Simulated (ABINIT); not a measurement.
# Li2O (Fm-3m): Bethe-Salpeter spectra with ABINIT, part 2 of 4

How far does the k mesh set the exciton binding of Li2O (Fm-3m)?

ABINIT 10.8.3; LDA and many-body steps on it, plane waves. Known limits of the many-body steps: not at the basis limit; bindings not settled in the k mesh.

So far. Step 4 (Self-energy, 6×6×6 mesh, 61 bands, screening to 163.3 …): The gap on the mesh goes from 4.84 eV to 7.36 eV, a correction of +2.52 eV. Step 5 (Dielectric constant by perturbation theory): The field response gives a mean ε∞ of 2.91, which the model screening below takes as its input.

## Step 6: Excitons

Light makes an electron and a hole together. The Bethe-Salpeter equation adds their screened attraction and their exchange, in a window of bands around the gap.

This step: Bethe-Salpeter equation on LDA with a scissors shift, plane waves, norm-conserving pseudopotentials.

The input, run.abi:

```
acell 3*1.0 Angstrom
rprim 
  -0.000000000000 2.305000000000 2.305000000000
  2.305000000000 0.000000000000 2.305000000000
  2.305000000000 2.305000000000 -0.000000000000
ntypat 2
znucl 3 8
natom 3
typat 1 1 2
xred 
  0.250000000000 0.250000000000 0.250000000000
  0.750000000000 0.750000000000 0.750000000000
  0.000000000000 0.000000000000 0.000000000000
pp_dirpath "pseudos"
pseudos "Li.upf, O.upf"
ecut 36
ngkpt 6 6 6
nshiftk 1
shiftk 0 0 0
kptopt 1
chksymbreak 0
istwfk *1
occopt 1
irdwfk 1
optdriver 99
bs_calctype 1
mbpt_sciss 2.525 eV
bs_loband 4
nband 8
bs_exchange_term 1
bs_coulomb_term 11
bs_coupling 0
bs_algorithm 1
bs_freq_mesh 0 11 0.1 eV
zcut 0.1 eV
ecuteps 3
ecutwfn 18
inclvkb 2
irdscr 1
indata_prefix "in"
outdata_prefix "out"
tmpdata_prefix "tmp"
```

The run is started by

```bash
OMP_NUM_THREADS=1 mpirun -n 4 abinit run.abi > log
```

Numbers of over 12 decimals in the logs are rounded to 6 here.

Output:

```text
.Version 10.8.3 of ABINIT. v10.8.2 released Aug 2026.

 Symmetries : space group Fm -3 m (#225); Bravais cF (face-center cubic)
[... echo of the input left out ...]
== DATASET  1 ==================================================================
-   mpi_nproc: 4, omp_nthreads: 1 (-1 if OMP is not activated)

--- !DatasetInfo
iteration_state: {dtset: 1, }
dimensions: {natom: 3, nkpt: 16, mband: 8, nsppol: 1, nspinor: 1, nspden: 1, mpw: 620, }
cutoff_energies: {ecut:  18.0, pawecutdg:  -1.0, }
electrons: {nelect:   1.20000000E+01, charge:   0.00000000E+00, occopt:   1.00000000E+00, tsmear:   1.00000000E-02, }

 Exciton: Calculation of dielectric properties by solving the Bethe-Salpeter equation
 in frequency domain and reciprocal space on a transitions basis set.
 Based on a program developed by L. Reining, V. Olevano, F. Sottile,
 S. Albrecht, and G. Onida. Incorporated in ABINIT by M. Giantomassi.

.Using double precision arithmetic ; gwpc =  8

[... cell and pseudopotentials left out ...]
--------------------------------------------------------------------------------

 ==== K-mesh for the wavefunctions ====
 Number of points in the irreducible wedge :    16
[... list of points left out ...]
 Together with 48 symmetry operations and time-reversal symmetry
 yields   216 points in the full Brillouin Zone.

 ==== Q-mesh for the screening function ====
 Number of points in the irreducible wedge :    16
[... list of points left out ...]
 Together with 48 symmetry operations and time-reversal symmetry
 yields   216 points in the full Brillouin Zone.

 vcoul_init : cutoff-mode = AUXILIARY_FUNCTION
 q-points for optical limit:   1
     1)      0.000010    0.000020    0.000030
 setmesh: FFT mesh size selected  =    18x   18x   18
          total number of points  =         5832

 ==== Fundamental parameters for the solution of the Bethe-Salpeter equation: ====
 Algorithm: Direct diagonalization.
 Dimension of the v, W matrices,  npweps  = 51
 Cutoff for the wavefunctions,    npwwfn  = 609
 Number of k-points in the IBZ,   nkibz   = 16
 Highest empty band included,     nband   = 8
 === Spin UP ===
 Number of resonant transitions          1296
 Lowest occupied state                   4
 Highest occupied state                  6
 Lowest unoccupied state                 7
 Highest unoccupied state                8
 Minimum frequency [eV]           Emin    =   0.00
 Maximum frequency [eV]           Emax    =  11.00
 Frequency step [eV]              dE      =   0.10
 Lorentzian broadening [eV]       eta     =   0.10
 RPA L0 with KS energies and KS wavefunctions
 Scissors operator energy [eV] =          2.52
 Local fields effects (v term) included
 Excitonic effects (W term) included
 Full W_GG' included
 W is read from an external SCR file
 Resonant-only calculation (Hermitian case)

 Calculating epsilon_Macro(q-->0,w), along the following directions:
 q = (  0.800496  0.000000  0.000000) [r.l.u.]
 q = (  0.000000  0.800496  0.000000) [r.l.u.]
 q = (  0.000000  0.000000  0.800496) [r.l.u.]
 q = (  0.000000  0.693250  0.693250) [r.l.u.]
 q = (  0.693250  0.000000  0.693250) [r.l.u.]
 q = (  0.693250  0.693250  0.000000) [r.l.u.]
 Number of electrons calculated from density =   11.9846; Expected =   12.0000
 average of density, n =  0.072508
 r_s =    1.4877
 omega_plasma =   25.9745 [eV]

. Writing resonant excitonic Hamiltonian on file out_BSR; file size=   0.01 [Gb].
 Direct diagonalization of the resonant excitonic Hamiltonian, Matrix size= 1296
. Using LAPACK sequential version.
 Excitonic eigenvalues in eV up to n=   32
   6.76866   6.77397   6.77498   7.33627   7.34193   7.34412   7.63969   7.64054
   7.64301   7.65880   7.65970   7.76906   7.76945   7.77221   7.83201   7.84290
   7.84317   7.84322   7.84580   7.84601   7.84734   7.84954   7.86744   7.94056
   7.94397   8.00370   8.00516   8.01612   8.01630   8.01929   8.02379   8.02621

 First excitonic eigenvalue=    6.77 [eV]
 Last  excitonic eigenvalue=   16.85 [eV]

 GW  direct gap       7.83  0.00 [eV]
 EXC direct gap       6.77  0.00 [eV]
 EXC binding energy   1.06  0.00 [eV]

 Excitonic eigenvalues up to the GW energy gap [eV]
  1 (  6.77  0.00)
  2 (  6.77  0.00)
  3 (  6.77  0.00)
  4 (  7.34  0.00)
  5 (  7.34  0.00)
  6 (  7.34  0.00)
[...]
12 (  7.77  0.00)
 13 (  7.77  0.00)
 14 (  7.77  0.00)

 Macroscopic dielectric function:
 omega [eV] <KS_RPA_nlf>  <GW_RPA_nlf>  <BSE>
   0.0000   2.3508   0.0000   2.0283   0.0000   2.2670   0.0000
   0.1000   2.3511   0.0004   2.0284   0.0002   2.2672   0.0004
   0.2000   2.3517   0.0009   2.0287   0.0004   2.2677   0.0007
   0.3000   2.3528   0.0013   2.0292   0.0006   2.2687   0.0011
   0.4000   2.3544   0.0018   2.0298   0.0007   2.2699   0.0015
   0.5000   2.3564   0.0022   2.0307   0.0009   2.2716   0.0018
   0.6000   2.3589   0.0027   2.0317   0.0011   2.2736   0.0022
   0.7000   2.3618   0.0032   2.0329   0.0013   2.2760   0.0026
   0.8000   2.3652   0.0036   2.0343   0.0015   2.2788   0.0030
   0.9000   2.3690   0.0041   2.0359   0.0017   2.2820   0.0034

 Writing KS-RPA macroscopic dielectric function without local fields to file: out_RPA_NLF_MDF
 Writing GW-RPA macroscopic dielectric function without local fields to file: out_GW_NLF_MDF
 Writing EXC Macroscopic dielectric function to file: out_EXC_MDF

== END DATASET(S) ==============================================================
================================================================================

 -outvars: echo values of variables after computation  --------
           etotal      0.0000000000E+00
            nband           8
             nkpt          16
          spgroup         225
 [... the other variables as echoed above ...]

 Calculation completed.
```

It took 33 s on 4 MPI ranks of Arm Neoverse V1, shared host; peak memory 0.3 GiB.

This step gave:

```yaml
direct_gap_of_the_transition_levels: 7.832 eV
transitions_in_the_window: 1296
first_strong_exciton_over_a_fiftieth_of_the_strongest_listed: 6.769 eV
lowest_state: 6.769 eV
binding_of_the_lowest_state_below_the_direct_gap: 1.063 eV
coulomb_term_of_one_mesh_cell: 0.8447 eV
```

The binding is 1.3 times the screened Coulomb term of one mesh cell (0.84 eV), so it is not shown settled.

The lowest state lies at 6.769 eV, 1.063 eV under the direct gap.

Lines within 3 meV are set at the lowest of them, and the highest group, which the list may cut short, is left out. Lines of the exciton spectrum (strongest = 100):

```
position (eV)  lines merged  oscillator strength, relative
        6.769             1                             54
        6.774             2                            100
        7.336             1                             45
        7.342             2                             85
        7.640             3                            0.3
        7.659             2                            0.1
        7.769             3                            0.6
        7.832             1                            0.1
```

The ε₂ has structure finer than the step of the table below, so its rows give means over 0.25 eV, whole bins alone (the curve runs from 0 to 10.9 eV). Peaks (eV: height): BSE 6.800: 8.43, 7.300: 6.84, 7.900: 4.32, 8.300: 3.96, 8.700: 4.11, 9.800: 3.99, 10.200: 3.21; no electron-hole interaction 8.800: 3.28, 9.600: 7.06, 10.300: 4.98, 10.700: 4.79; Kohn-Sham, no shift 6.300: 3.38, 7.100: 7.05, 7.800: 4.94, 8.100: 4.85, 8.600: 4.88, 10.700: 3.07.

Mean over the three Cartesian directions of q; broadening 0.1 eV; transition window only. Limits: finite bands, cutoff and mesh; exciton not shown settled in the k mesh. The ε₂ by photon energy; means over each step:

```
photon energy (eV)      BSE  no electron-hole interaction  Kohn-Sham, no shift
              0.25   9.1e-4                        4.9e-4               0.0011
              0.50  0.00184                        9.1e-4              0.00223
              0.75  0.00280                       0.00140              0.00340
              1.00  0.00380                       0.00190              0.00460
              1.25  0.00483                       0.00240              0.00586
              1.50  0.00593                        0.0029              0.00723
              1.75  0.00713                       0.00345              0.00872
              2.00  0.00843                       0.00403               0.0104
              2.25  0.00983                       0.00465               0.0122
              2.50   0.0114                       0.00528               0.0143
              2.75   0.0132                       0.00595               0.0167
              3.00   0.0153                       0.00671               0.0195
              3.25   0.0176                       0.00755               0.0229
              3.50   0.0205                       0.00843               0.0270
              3.75   0.0238                       0.00943               0.0321
              4.00   0.0279                        0.0105               0.0388
              4.25   0.0330                        0.0118               0.0479
              4.50   0.0395                        0.0132               0.0613
              4.75   0.0480                        0.0149               0.0845
              5.00   0.0596                        0.0167                0.151
              5.25   0.0763                        0.0189                0.433
              5.50    0.102                        0.0215                0.343
              5.75    0.145                        0.0247                0.431
              6.00    0.230                        0.0287                 1.62
              6.25    0.448                        0.0336                 3.03
              6.50     1.58                        0.0399                 2.34
              6.75     5.97                        0.0486                 3.01
              7.00     2.86                        0.0614                 5.16
              7.25     4.67                        0.0829                 5.45
              7.50     3.43                         0.140                 3.46
              7.75     2.73                         0.406                 4.11
              8.00     3.59                         0.363                 3.84
              8.25     3.29                         0.399                 3.67
              8.50     2.88                          1.42                 4.20
              8.75     3.55                          3.00                 3.51
              9.00     1.87                          2.41                 1.91
              9.25     1.70                          2.90                0.563
              9.50     3.05                          4.87                0.392
              9.75     3.28                          5.64                0.390
             10.00     2.31                          3.64                0.409
             10.25     2.73                          4.01                0.806
             10.50     1.34                          3.80                 1.48
             10.75    0.589                          3.82                 2.09
```

## Step 7: Model screening

run.abi: that of step 6 with these lines changed.

```diff
@@ -28,5 +28,5 @@
 bs_loband 4
-nband 8
+nband 7
 bs_exchange_term 1
-bs_coulomb_term 11
+bs_coulomb_term 21
 bs_coupling 0
@@ -38,3 +38,4 @@
 inclvkb 2
-irdscr 1
+mdf_epsinf 2.91
+irdden 1
 indata_prefix "in"
```

Output:

```text
.Version 10.8.3 of ABINIT. v10.8.2 released Aug 2026.

 Symmetries : space group Fm -3 m (#225); Bravais cF (face-center cubic)
[... echo of the input left out ...]
== DATASET  1 ==================================================================
-   mpi_nproc: 4, omp_nthreads: 1 (-1 if OMP is not activated)

--- !DatasetInfo
iteration_state: {dtset: 1, }
dimensions: {natom: 3, nkpt: 16, mband: 7, nsppol: 1, nspinor: 1, nspden: 1, mpw: 620, }
cutoff_energies: {ecut:  18.0, pawecutdg:  -1.0, }
electrons: {nelect:   1.20000000E+01, charge:   0.00000000E+00, occopt:   1.00000000E+00, tsmear:   1.00000000E-02, }

 Exciton: Calculation of dielectric properties by solving the Bethe-Salpeter equation
 in frequency domain and reciprocal space on a transitions basis set.
 Based on a program developed by L. Reining, V. Olevano, F. Sottile,
 S. Albrecht, and G. Onida. Incorporated in ABINIT by M. Giantomassi.

.Using double precision arithmetic ; gwpc =  8

[... cell and pseudopotentials left out ...]
--------------------------------------------------------------------------------

 ==== K-mesh for the wavefunctions ====
 Number of points in the irreducible wedge :    16
[... list of points left out ...]
 Together with 48 symmetry operations and time-reversal symmetry
 yields   216 points in the full Brillouin Zone.

 ==== Q-mesh for the screening function ====
 Number of points in the irreducible wedge :    16
[... list of points left out ...]
 Together with 48 symmetry operations and time-reversal symmetry
 yields   216 points in the full Brillouin Zone.

 vcoul_init : cutoff-mode = AUXILIARY_FUNCTION
 q-points for optical limit:   1
     1)      0.000010    0.000020    0.000030
 setmesh: FFT mesh size selected  =    18x   18x   18
[...]
average of density, n =  0.072508
 r_s =    1.4877
 omega_plasma =   25.9745 [eV]

. Writing resonant excitonic Hamiltonian on file out_BSR; file size=   0.00 [Gb].
 Direct diagonalization of the resonant excitonic Hamiltonian, Matrix size= 648
. Using LAPACK sequential version.
 Excitonic eigenvalues in eV up to n=   32
   6.85702   6.85827   6.85883   7.41858   7.42159   7.42257   7.67875   7.68002
   7.68267   7.69824   7.69947   7.80945   7.80988   7.81245   7.88039   7.88040
   7.88041   7.88268   7.88270   7.90157   7.91015   7.91125   7.92122   7.98220
   7.98505   8.05383   8.05433   8.05607   8.06408   8.06606   8.07096   8.07201

 First excitonic eigenvalue=    6.86 [eV]
 Last  excitonic eigenvalue=   13.83 [eV]

 GW  direct gap       7.83  0.00 [eV]
 EXC direct gap       6.86  0.00 [eV]
 EXC binding energy   0.97  0.00 [eV]

 Excitonic eigenvalues up to the GW energy gap [eV]
  1 (  6.86  0.00)
  2 (  6.86  0.00)
  3 (  6.86  0.00)
[...]
13 (  7.81  0.00)
 14 (  7.81  0.00)

 Macroscopic dielectric function:
 omega [eV] <KS_RPA_nlf>  <GW_RPA_nlf>  <BSE>
   0.0000   2.0554   0.0000   1.7861   0.0000   1.9483   0.0000
   0.1000   2.0556   0.0004   1.7862   0.0002   1.9484   0.0003
   0.2000   2.0562   0.0008   1.7865   0.0003   1.9488   0.0006
[...]
0.8000   2.0683   0.0033   1.7913   0.0013   1.9577   0.0024
   0.9000   2.0718   0.0037   1.7927   0.0015   1.9602   0.0027

 Writing KS-RPA macroscopic dielectric function without local fields to file: out_RPA_NLF_MDF
 Writing GW-RPA macroscopic dielectric function without local fields to file: out_GW_NLF_MDF
 Writing EXC Macroscopic dielectric function to file: out_EXC_MDF

== END DATASET(S) ==============================================================
================================================================================

 -outvars: echo values of variables after computation  --------
           etotal      0.0000000000E+00
            nband           7
             nkpt          16
          spgroup         225
 [... the other variables as echoed above ...]

 Calculation completed.
```

Wall time 8.8 s (4 MPI ranks); peak memory 0.27 GiB; 35 s of CPU time.

Numbers from this step:

```
direct gap of the transition levels                            : 7.832 eV
transitions in the window                                      : 648
first strong exciton (over a fiftieth of the strongest listed) : 6.857 eV
lowest state                                                   : 6.857 eV
binding of the lowest state below the direct gap               : 0.9750 eV
Coulomb term of one mesh cell                                  : 0.8052 eV
```

The binding is 1.2 times the screened Coulomb term of one mesh cell (0.81 eV), so it is not shown settled.

The lowest state lies at 6.857 eV, 0.975 eV under the direct gap.

## Step 8: Empty states on the mesh, 8×8×8 mesh, 18 bands

This step: DFT, LDA, plane waves, norm-conserving pseudopotentials.

run.abi: that of step 7 with these lines changed.

```diff
@@ -16,3 +16,3 @@
 ecut 36
-ngkpt 6 6 6
+ngkpt 8 8 8
 nshiftk 1
@@ -21,21 +21,10 @@
 chksymbreak 0
+iscf -2
+irdden 1
 istwfk *1
-occopt 1
-irdwfk 1
-optdriver 99
-bs_calctype 1
-mbpt_sciss 2.525 eV
-bs_loband 4
-nband 7
-bs_exchange_term 1
-bs_coulomb_term 21
-bs_coupling 0
-bs_algorithm 1
-bs_freq_mesh 0 11 0.1 eV
-zcut 0.1 eV
-ecuteps 3
-ecutwfn 18
-inclvkb 2
-mdf_epsinf 2.91
-irdden 1
+nband 18
+nbdbuf 4
+tolwfr 1e-09
+nstep 60
+prtvol 0
 indata_prefix "in"
```

Output:

```text
.Version 10.8.3 of ABINIT. v10.8.2 released Aug 2026.

 Symmetries : space group Fm -3 m (#225); Bravais cF (face-center cubic)
[... echo of the input left out ...]
== DATASET  1 ==================================================================
-   mpi_nproc: 4, omp_nthreads: 1 (-1 if OMP is not activated)

--- !DatasetInfo
iteration_state: {dtset: 1, }
dimensions: {natom: 3, nkpt: 29, mband: 18, nsppol: 1, nspinor: 1, nspden: 1, mpw: 1727, }
cutoff_energies: {ecut:  36.0, pawecutdg:  -1.0, }
[...]
-1.51679   -1.50300   -0.53255    0.02115    0.02115    0.02115    0.21616    0.44960
   0.44960    0.44960    0.71287    0.71287    0.71287    0.80282    0.80282    1.03605
   1.03605    1.03703
 prteigrs : prtvol=0 or 1, do not print more k-points.

== END DATASET(S) ==============================================================
================================================================================

 -outvars: echo values of variables after computation  --------
            nband          18
             nkpt          29
          spgroup         225
 [... the other variables as echoed above ...]

 Calculation completed.
```

Elapsed: 4.7 s, on 4 MPI ranks; peak memory 0.24 GiB.

This step gave:

| Quantity | Value |
| --- | --- |
| gap | 4.840 eV |
| k of the valence top | 0, 0, 0 |
| k of the conduction bottom | 0.5, 0.5, 0 |
| least direct gap | 5.306 eV |
| k points computed | 29 |
| lowest point of the top converged band, above the valence top | 21.27 eV |

On this mesh the gap is 4.840 eV.

(Continued in part 3 of 4.)

[Paths, hosts, dates, memory and timing lines, banners, echoed tables and standing remarks are left out of the program output.]

[Logs are printed without paths, hosts, clocks, repeated set-up lines and the standing remarks that a program may print on its own settings, such as how far it seeks lower states.]

[Runs of the session that timed out or met a known fault of the program may be left out.]

[Hosts, paths, dates, database ids (printed as entryN), source tags and the programs' standing remarks are cut or masked in the printed files.]

[G0W0 gaps are taken among the corrected bands and points alone; a level outside them can change the order at an edge.]

[Where the unnamed code stands beside ABINIT at settings called matched, ABINIT's density can come from a denser mesh and the files from another edition; pairs whose starting gaps differed by over 0.03 eV were left out, so agreement reads better than it is.]
